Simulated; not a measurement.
# The vacancy V_O in ZnO (P6_3mc) at charge −1, part 2 of 2

Wanted: the geometry of V_O at charge −1 in ZnO (P6_3mc), and the states that it brings. We take a cell of 72 host atoms with 1 O taken out.

Plane-wave PAW DFT, r2SCAN; relaxation and single points of a defect supercell at fixed charge in a uniform background.

So far: Set-up; Relaxing the atoms, r2SCAN.

### Step 3. Levels and charges at this geometry

Level of this step: plane-wave PAW DFT, r2SCAN; single point of a charged defect supercell on the structure relaxed with r2SCAN; PAW set soft_1.

Defect states can disperse in a cell of this size, so the energy is taken again at a 2×2×2 shifted mesh, on the relaxed structure. This run also reports how far each state near the gap is spread, and the spin density at the nuclei.

The sampling is now a 2×2×2 shifted mesh.

Input file qm1_M1.point/input.yaml:

```yaml
crystal:
  checkpoint: "../qm1_M1.relax.run"
  host: checkpoint
total_charge: -1
basis:
  ecutwfc: 500
  xc_grid: 2
hamiltonian:
  xc: r2scan
  pseudopotentials: { kind: paw, paw: { folder: soft_1 } }
kpoints:
  mp_grid: { grid: [2, 2, 2], shift: [0.5, 0.5, 0.5] }
magnetization:
  spin_polarized: true
  initial_magnetization: 1
  spin_locking: { lock_magnetization: hard }
scf:
  occupations: { method: fermi_dirac, width: 0.01 }
  max_iter: 80
output:
  forces: true
  eigenvalues: true
  charged_corrections:
    epsilon: [5.3, 5.3, 5.34]
    static_epsilon: [10.07, 10.07, 10.93]
    defect_position: [0.555556, 0.444444, 0.439946]
  eigenstates: { localisation: true }
  populations: true
  efg: {}
  band_densities: [{ bands: [v1, v1] }, { bands: [c1, c1] }]
  write_density: true
  write_potential: true
  volumetric_format: npy
checkpoint:
  read: "../qm1_M1.relax.run"
  write: "../qm1_M1.point.run"
  compress: false
  write_wavefunctions: false
  write_every: 100000
```

Started as:

```bash
dft run input.yaml --threads 4 --pin off --max-ram 15073MiB --backend cpu --events-out ev --progress --plain --runs-dir out
```

Numbers of over 12 decimals in the logs are rounded to 6 here.

Log:

```text
[...]
crystal.checkpoint: the structure is that of <dir>, a `relax` run, at its step 6: its result, under r2scan at a charge of -1 e; 71 atoms read, 0 with a starting moment; crystal.structure_sha256 for this input is
[...]
Crystal: 71 atoms, lattice volume = 889.086 Å³
Basis set: ecut = 500 eV, 22617 PW (Γ), exchange–correlation on 144×144×160 points (8 copies of the dense FFT grid, shifted against one another)
Bands: 393, of which v1, the nominal top of the filled ones, is band 322 counted from 1 (321 counted from 0)
Symmetry: 1 space group operations
[...]
k-points: 4 of 8 (time reversal used)
[...]
Stability of the state it starts from, as read at its close in the collinear treatment: not read, because the mixer in use, unlike msr1, does not test its closes by its own steps (another_mixer); its run was given moments
Starting moments: Σ|m| = 1 μB on 71 of 71 sites; this step starts from the density that it was given
[...]
SCF iter  12: F=-139637.887758 eV  HF=-139637.887758 eV  |F-HF|=8.93e-9  |Δ(HF+E_count)|=   1.31e-8  Δρ=8.17e-7 (↑8.00e-7 ↓8.17e-7)  dr2=1.68e-8  dr2_τ=8.36e-11  dr2_m=1.55e-10  M=1.000 μB ∫|m|=1.030 μB  ethr=7.30e-12  ⟨swp⟩=6.9  Hψ=15767  notcnv=0
SCF 1 converged in 12 iterations: F = -139637.887758 eV  dr2 = 1.68e-8
[...]
this state was not tested for a lower state beside it, because the mixer in use, unlike msr1, does not test its closes by its own steps (another_mixer; see scf.mixing.algorithm and scf.lower_state_search)
SCF converged after 12 iterations
Magnetization: 1.0000 μB (322.0000 up, 321.0000 down)
Absolute magnetization: 1.0438 μB (∫|ρ↑−ρ↓|, with the PAW one-centre terms)
[...]
Per-site moments (μB) at R_I (Å): [(0.00243026, 0.826996), (0.00247563, 0.825731), (0.00919787, 0.824680), [... 68 left out ...]
Free energy (F): -139637.887758 eV
[...]
Internal energy: -139637.887758 eV  (E = F + TS)
E sigma→0 (E₀):  -139637.887758 eV
Fermi energy:    8.507062 (↑ 8.976503, ↓ 7.438072) eV
[...]
--- Forces (eV/Å), atoms counted from 1 ---
  atom   1  Zn    -0.02339067    -0.00079821    -0.06892020
  atom   2  Zn    -0.00186884     0.01028821    -0.02156816
  [... 25 atoms left out ...]
  atom  28  O     -0.03568351     0.00270197     0.05836991
  [... 1 atom left out ...]
  atom  30  Zn     0.04420624    -0.02729861     0.09308758
  [... 1 atom left out ...]
  atom  32  O     -0.00563867    -0.00767518    -0.04211816
  atom  33  Zn     0.02588552     0.06663785    -0.07385497
  [... 1 atom left out ...]
  atom  35  O      0.02222112    -0.03964425     0.04660604
  [... 1 atom left out ...]
  atom  37  Zn    -0.06664133     0.00428433     0.03383322
  [... 1 atom left out ...]
  atom  39  O      0.03733568     0.00567891    -0.06055521
  [... 19 atoms left out ...]
  atom  59  O      0.00758596     0.01934116     0.03429535
  [... 1 atom left out ...]
  atom  61  Zn     0.07951936    -0.03623741     0.00145069
  [... 1 atom left out ...]
  atom  63  O     -0.00970295     0.02792984    -0.08824359
  [... 8 atoms left out ...]
  max |Σ_I F_I| component: 2.19e-2 eV/Å
--- PAW observables at the nuclei: V_zz in 10²¹ V/m², potentials from the cell's mean, atoms counted from 1 ---
  [... 54 lines on atoms farther from the defect left out ...]
  atom  28  O  V_zz =    +1.295283   η = 0.7186   by run symmetry: allowed
            electrostatic potential = -623.206783 V   contact ρ = 2156.164172 e/Å³   contact ρ_s (e/Å³): all electrons +0.336337, valence +0.340986
  [... 2 lines on atoms farther from the defect left out ...]
  atom  30  Zn V_zz =    +2.444733   η = 0.2732   by run symmetry: allowed
[...]
atom  32  O  V_zz =    +1.113610   η = 0.5262   by run symmetry: allowed
[...]
atom  33  Zn V_zz =    +2.124801   η = 0.1693   by run symmetry: allowed
[...]
atom  35  O  V_zz =    +1.242320   η = 0.6297   by run symmetry: allowed
[...]
atom  37  Zn V_zz =    +2.433957   η = 0.1684   by run symmetry: allowed
[...]
atom  39  O  V_zz =    +1.171322   η = 0.4188   by run symmetry: allowed
[...]
atom  59  O  V_zz =    +1.250968   η = 0.6903   by run symmetry: allowed
[...]
atom  61  Zn V_zz =    +2.752251   η = 0.2074   by run symmetry: allowed
[...]
atom  63  O  V_zz =    +1.150430   η = 0.5085   by run symmetry: allowed
[...]
F Makov-Payne    = n/a  (the rows are of the electrons' constant alone; dft place-levels tells what screens the charge)
[...]
--- Band table (eV; the first three rows and the last of 8) ---
[...]
[... further k-points left out ...]
--- Löwdin populations: 71 sites ---
  site symbol       q [e]    m [muB]
     0     Zn     10.5557     0.0205
     1     Zn     10.5515     0.0186
  [... 25 atoms left out ...]
    27      O      7.3163     0.0115
  [... 1 atom left out ...]
    29     Zn     10.7922     0.0214
  [... 1 atom left out ...]
    31      O      7.3162     0.0115
    32     Zn     10.7992     0.0098
  [... 1 atom left out ...]
    34      O      7.3170     0.0117
  [... 1 atom left out ...]
    36     Zn     10.7822     0.0067
  [... 1 atom left out ...]
    38      O      7.3163     0.0109
  [... 19 atoms left out ...]
    58      O      7.3161     0.0117
  [... 1 atom left out ...]
    60     Zn     10.7870     0.0224
  [... 1 atom left out ...]
    62      O      7.3165     0.0114
  [... 8 atoms left out ...]
  spilling = 0.009698 (of n_electrons = 643.000000)
--- Band densities, each state counted as filled ---
  window                                       electrons  max residual (eV)  cut levels
  bands: [v1, v1]                    1.000000 + 1.000000             2.8e-4           0
  bands: [c1, c1]                    1.000000 + 1.000000             2.1e-4           0
```

Wall time 7.5 min (4 threads of Arm Neoverse V2, shared host); peak memory 8.5 GiB.

Under r2SCAN at a 2×2×2 shifted mesh the largest force component on this structure is 0.09 eV/Å.

From eigenstates.tsv, first k-point; energies on the run's zero. The participation number counts the atoms that a state is spread over, of 71; bands count from 0.

| spin | band | energy (eV) | occupation | participation | largest share on | share |
| --- | --- | --- | --- | --- | --- | --- |
| down | 315 | 5.747 | 1.00 | 52.6 | O46 | 0.04 |
| down | 316 | 5.768 | 1.00 | 47.7 | O16 | 0.04 |
| down | 317 | 5.783 | 1.00 | 49.3 | O38 | 0.04 |
| down | 318 | 5.892 | 1.00 | 55.0 | O54 | 0.03 |
| down | 319 | 5.961 | 1.00 | 53.2 | O23 | 0.03 |
| down | 320 | 6.533 | 1.00 | 16.0 | Zn33 | 0.12 |
| down | 321 | 8.712 | 0.00 | 64.3 | Zn61 | 0.04 |
| down | 322 | 9.349 | 0.00 | 48.6 | Zn37 | 0.06 |
| down | 323 | 9.409 | 0.00 | 45.4 | Zn30 | 0.06 |
| down | 324 | 10.003 | 0.00 | 51.9 | Zn61 | 0.04 |
| down | 325 | 10.168 | 0.00 | 35.5 | Zn33 | 0.08 |
| up | 316 | 5.752 | 1.00 | 47.3 | O16 | 0.04 |
| up | 317 | 5.766 | 1.00 | 49.5 | O38 | 0.04 |
| up | 318 | 5.875 | 1.00 | 55.1 | O54 | 0.03 |
| up | 319 | 5.944 | 1.00 | 53.2 | O23 | 0.03 |
| up | 320 | 6.478 | 1.00 | 16.3 | Zn33 | 0.11 |
| up | 321 | 8.664 | 1.00 | 63.8 | Zn61 | 0.04 |
| up | 322 | 9.315 | 0.00 | 49.0 | Zn37 | 0.06 |
| up | 323 | 9.368 | 0.00 | 45.4 | Zn30 | 0.06 |
| up | 324 | 9.957 | 0.00 | 51.1 | Zn61 | 0.04 |
| up | 325 | 10.124 | 0.00 | 36.3 | Zn33 | 0.08 |
| up | 326 | 10.228 | 0.00 | 48.2 | Zn37 | 0.06 |

Valence electrons by atom (Löwdin), nearest atoms first, with the excess over far atoms of the same element, which can also hold differences between inequivalent host sites (the log counts sites from 0):

```csv
atom,distance from the centre (Å),electrons,excess
Zn33,1.79,10.799,0.249
Zn37,1.83,10.782,0.232
Zn30,1.83,10.792,0.242
Zn61,1.85,10.787,0.237
O59,3.19,7.316,0.003
O32,3.20,7.316,0.003
O35,3.21,7.317,0.004
O39,3.21,7.316,0.003
```

The atoms' spheres hold 0.42 of the 1 μB, none over 0.02 μB.

Contact couplings A = (2/3) μ0 ge μB gN μN ρs / (2S h), for each element's most abundant magnetic isotope:

```csv
atom,isotope,distance from the centre (Å),contact spin density (e/Å³),A (MHz)
O20,17O,5.67,0.530,-47.6
O66,17O,3.26,0.520,-46.7
O3,17O,3.26,0.516,-46.4
Zn61,67Zn,1.85,1.10,45.5
Zn30,67Zn,1.83,1.05,43.7
Zn22,67Zn,5.05,1.05,43.6
O23,17O,7.76,0.483,-43.4
O24,17O,5.67,0.482,-43.3
O7,17O,6.21,0.473,-42.5
O70,17O,6.22,0.471,-42.3
```

Spin density in the ac plane at fractional y = 0.444, through the centre, with atoms of Zn and O within 0.45 Å of it.

Ten even steps from '_' (-0.12 × 1e-2 e/Å³) to '@' (2.19 × 1e-2 e/Å³), each cell a mean:
```
__....____--++::____________::----..____..____..--++::__
________..++##--____________--##**::__________..++##--__
__________....______________......______________....____
________________________________________________________
..__......______..________..________________....______..
______....____________________________________________..
________________________________________________________
________________________________________________________
__________________________________________________..____
________________________________________________________
......__________________..................______________
__....______..________....................______....____
________..++##::______....::::::::::::....______==**--__
________..##@@--______....::::::::::::....______++@@==__
__________..::..________....::::::::......______..::..__
________________________................________________
..____....________________..__........________________..
______....____________________....____________________..
________________________________________________________
__________......______________....______________......__
__________......________________________________......__
________________________________________________________
........____________....______________......____________
......______________....______________......____________
```
Columns run along a (9.9 Å), rows up along c (10.6 Å). Atoms in or near the plane, at fractional coordinates: Zn at (0.22, 0.25), O at (0.23, 0.44), Zn at (0.22, 0.75), O at (0.22, 0.94), Zn at (0.55, 0.27), Zn at (0.56, 0.75), O at (0.56, 0.94), Zn at (0.89, 0.25), O at (0.89, 0.44), Zn at (0.89, 0.75), O at (0.89, 0.94).

Electrostatic potential energy in the ac plane at fractional y = 0.444, through the centre, with atoms of Zn and O within 0.45 Å of it. With pseudopotentials it is smooth inside the atoms' cores, unlike the true potential.

Values in eV, 13 rows by 16 columns, each cell a mean:
```
  6   6   0 -32 -17   7   5   7 -26 -28   5   6   7 -13 -33  -3
 10  10   8  -7   1  10  10  10  -4  -5   9  10  10   3  -8   7
  9  10  -5 -33 -21   6  10   3 -29 -30   0  10   7 -18 -34  -9
  9   9 -12 -45 -32   4  10   0 -39 -41  -3  10   6 -28 -45 -16
 11  11   8   2   5  10  11  10   4   3   9  11  10   6   2   8
  8   8  10  11  11   9   6   8  10  10   8   6   9  11  11  10
  4   3   5 -13  -4   6  -3   3  10  10   5  -3   5  -2 -14   4
  9   9   3 -26 -13   9   7   8  10  10   9   7   9 -10 -27   1
 10  10   5  -8  -1   9  10   5 -17 -18   4  10   9   0  -9   4
  9   9 -16 -50 -37   4  10  -3 -45 -46  -5  10   5 -33 -51 -20
 10  10   1 -20 -10   8  10   8  -4  -4   8  10   9  -8 -21  -1
 10  10  10  10  10  10  10  10  11  11  11  10  10  10  10  10
  5   4   9   7   9   7   2   7   8   8   8   3   6   9   6   9
```
Columns run along a (9.9 Å; values clipped at the 3rd and 97th percentile), rows up along c (10.6 Å). Atoms in or near the plane, at fractional coordinates: Zn at (0.22, 0.25), O at (0.23, 0.44), Zn at (0.22, 0.75), O at (0.22, 0.94), Zn at (0.55, 0.27), Zn at (0.56, 0.75), O at (0.56, 0.94), Zn at (0.89, 0.25), O at (0.89, 0.44), Zn at (0.89, 0.75), O at (0.89, 0.94).

Valence density in the ac plane at fractional y = 0.444, through the centre, with atoms of Zn and O within 0.45 Å of it. It is the smooth field of the valence electrons, not physical close to the nuclei.

Ten steps, logarithmic in the rise over the least value, from '_' (0 e/Å³) to '@' (28 e/Å³), each cell a mean:
```
........--++**++--........::==**++==..........==****==::
______..--******--..____..::++****==..______..==****++::
________::======::________..--====::..______..::====--..
________..::::::..__________..::::..__________..::::..__
________..==++==..________..--++==::__________::==++--..
______..--##@@%%--..____..::**@@@@++..______..==@@@@**::
........::**%%##--........::++%%##==..........==%%%%++::
..........::--::............::--::..............----::..
______________________..________________..______________
________________________________________________________
______________________..________________________________
..........::--::............________..........::----::..
........::++**++--..........________........::==****==::
______..--++****--..______________________..::==****++::
________..--====::__________________________..::====--..
________....::::..________..::--::..__________..::::..__
________..==++==::________..++%%##--..______..::++++--..
______..--%%@@%%--..____..::**@@@@==....____..==@@@@**::
........::**%%**--..........--**++::..........==##%%++::
..........::::::..........__......__............::::....
________________________________________________________
________________________________________________________
________________________________________________________
..........::--::............::::::..............::--::..
```
Columns run along a (9.9 Å), rows up along c (10.6 Å). Atoms in or near the plane, at fractional coordinates: Zn at (0.22, 0.25), O at (0.23, 0.44), Zn at (0.22, 0.75), O at (0.22, 0.94), Zn at (0.55, 0.27), Zn at (0.56, 0.75), O at (0.56, 0.94), Zn at (0.89, 0.25), O at (0.89, 0.44), Zn at (0.89, 0.75), O at (0.89, 0.94).

From the caveats of place-levels on the r2SCAN run of this state at a 2×2×2 shifted mesh, each cut to its opening words:

- charge −1 (1 μB): it parts from the run at its places by a charge that spreads by about 3.6 Å along one vector (1.5 Å or more is wide), by its potential at epsilon [5.3, 5.3, [...]
- charge −1 (1 μB): a band-filling correction moves a carrier to the host's band edge, which changes its energy by -1.249 eV
- charge −1 (1 μB): its alignment with the host at atomic sites is doubtful: the mean over the far sites moves by -0.0559 eV from their farther parts to their nearer, more than [...]
- charge −1 (1 μB): its displacements don't fall off away from the defect: farther atoms stand 0.012 Å off the host's places
- charge −1 (1 μB): its moments are held at its close (magnetization.spin_locking), by a field of 0.164 eV a Bohr magneton, and its energy and levels are of the state that this [...]
- charge −1 (1 μB): flagged: stability check not made

### Step 4. Outcome

| Property | Result |
| --- | --- |
| charge | −1 |
| total moment | 1.00 μB, locked in the input |
| energy gained in the first finished relaxation of this state as set up | 1.05 eV, from the randomly displaced start |
| largest displacement from the ideal sites | 0.22 Å |
| atoms nearest to the centre | Zn 1.79, Zn 1.83, Zn 1.83, Zn 1.85, O 3.19, O 3.20, O 3.21, O 3.21, O 3.21, O 3.21, O 3.25, O 3.25, O 3.25, O 3.25 Å |
| states at the filling edge | highest filled above lowest empty |

In words: At charge −1 the cell relaxes by 1.05 eV from its start (a figure that depends in part on that start) in its first finished relaxation; after the last one (r2SCAN) atoms stand up to 0.22 Å from the ideal sites. place-levels (r2SCAN) holds charge −1 at 1 μB, and puts (0/−1) at 1.20 eV (with band filling) above the valence top, with a gap of 1.17 eV. The energy fell by 1.053 eV from the randomly displaced start; against the sites as typed, Zn33 ends farthest off, by 0.22 Å, once the mean shift is taken out. Against a neutral run at the same places, place-levels reads the difference in charge as wide (3.60 Å where it is widest against the cell, wide from 1.48 Å); the carrier so read can be that of either run. Under r2SCAN at a 2×2×2 shifted mesh, the highest filled level lies above the lowest empty one, over k-points or spin channels, under a smearing of 0.01 eV. Under r2SCAN at a 2×2×2 shifted mesh, the place-levels run that reads this state adds a band-filling term of -1.25 eV, which it does where it finds carriers beyond a band edge of the host. Under r2SCAN the spin or a carrier reads as spread out; as far as it is, those hyperfine couplings shrink as the cell grows and aren't those of a centre alone. Keep in mind: r2SCAN makes the gap too small and tends to spread out bound carriers.

[Logs are printed without paths, hosts, clocks, repeated set-up lines and the standing remarks that a program may print on its own settings, such as how far it seeks lower states.]

[Hosts, paths, dates, database ids (printed as entryN), source tags and the programs' standing remarks are cut or masked in the printed files.]

[A defect's name tells the site on which it was built; relaxed atoms can leave that site.]

[For some hosts the program warned that the k-mesh of the response run may be too coarse for force constants and the static dielectric constant; such warnings are not shown here.]
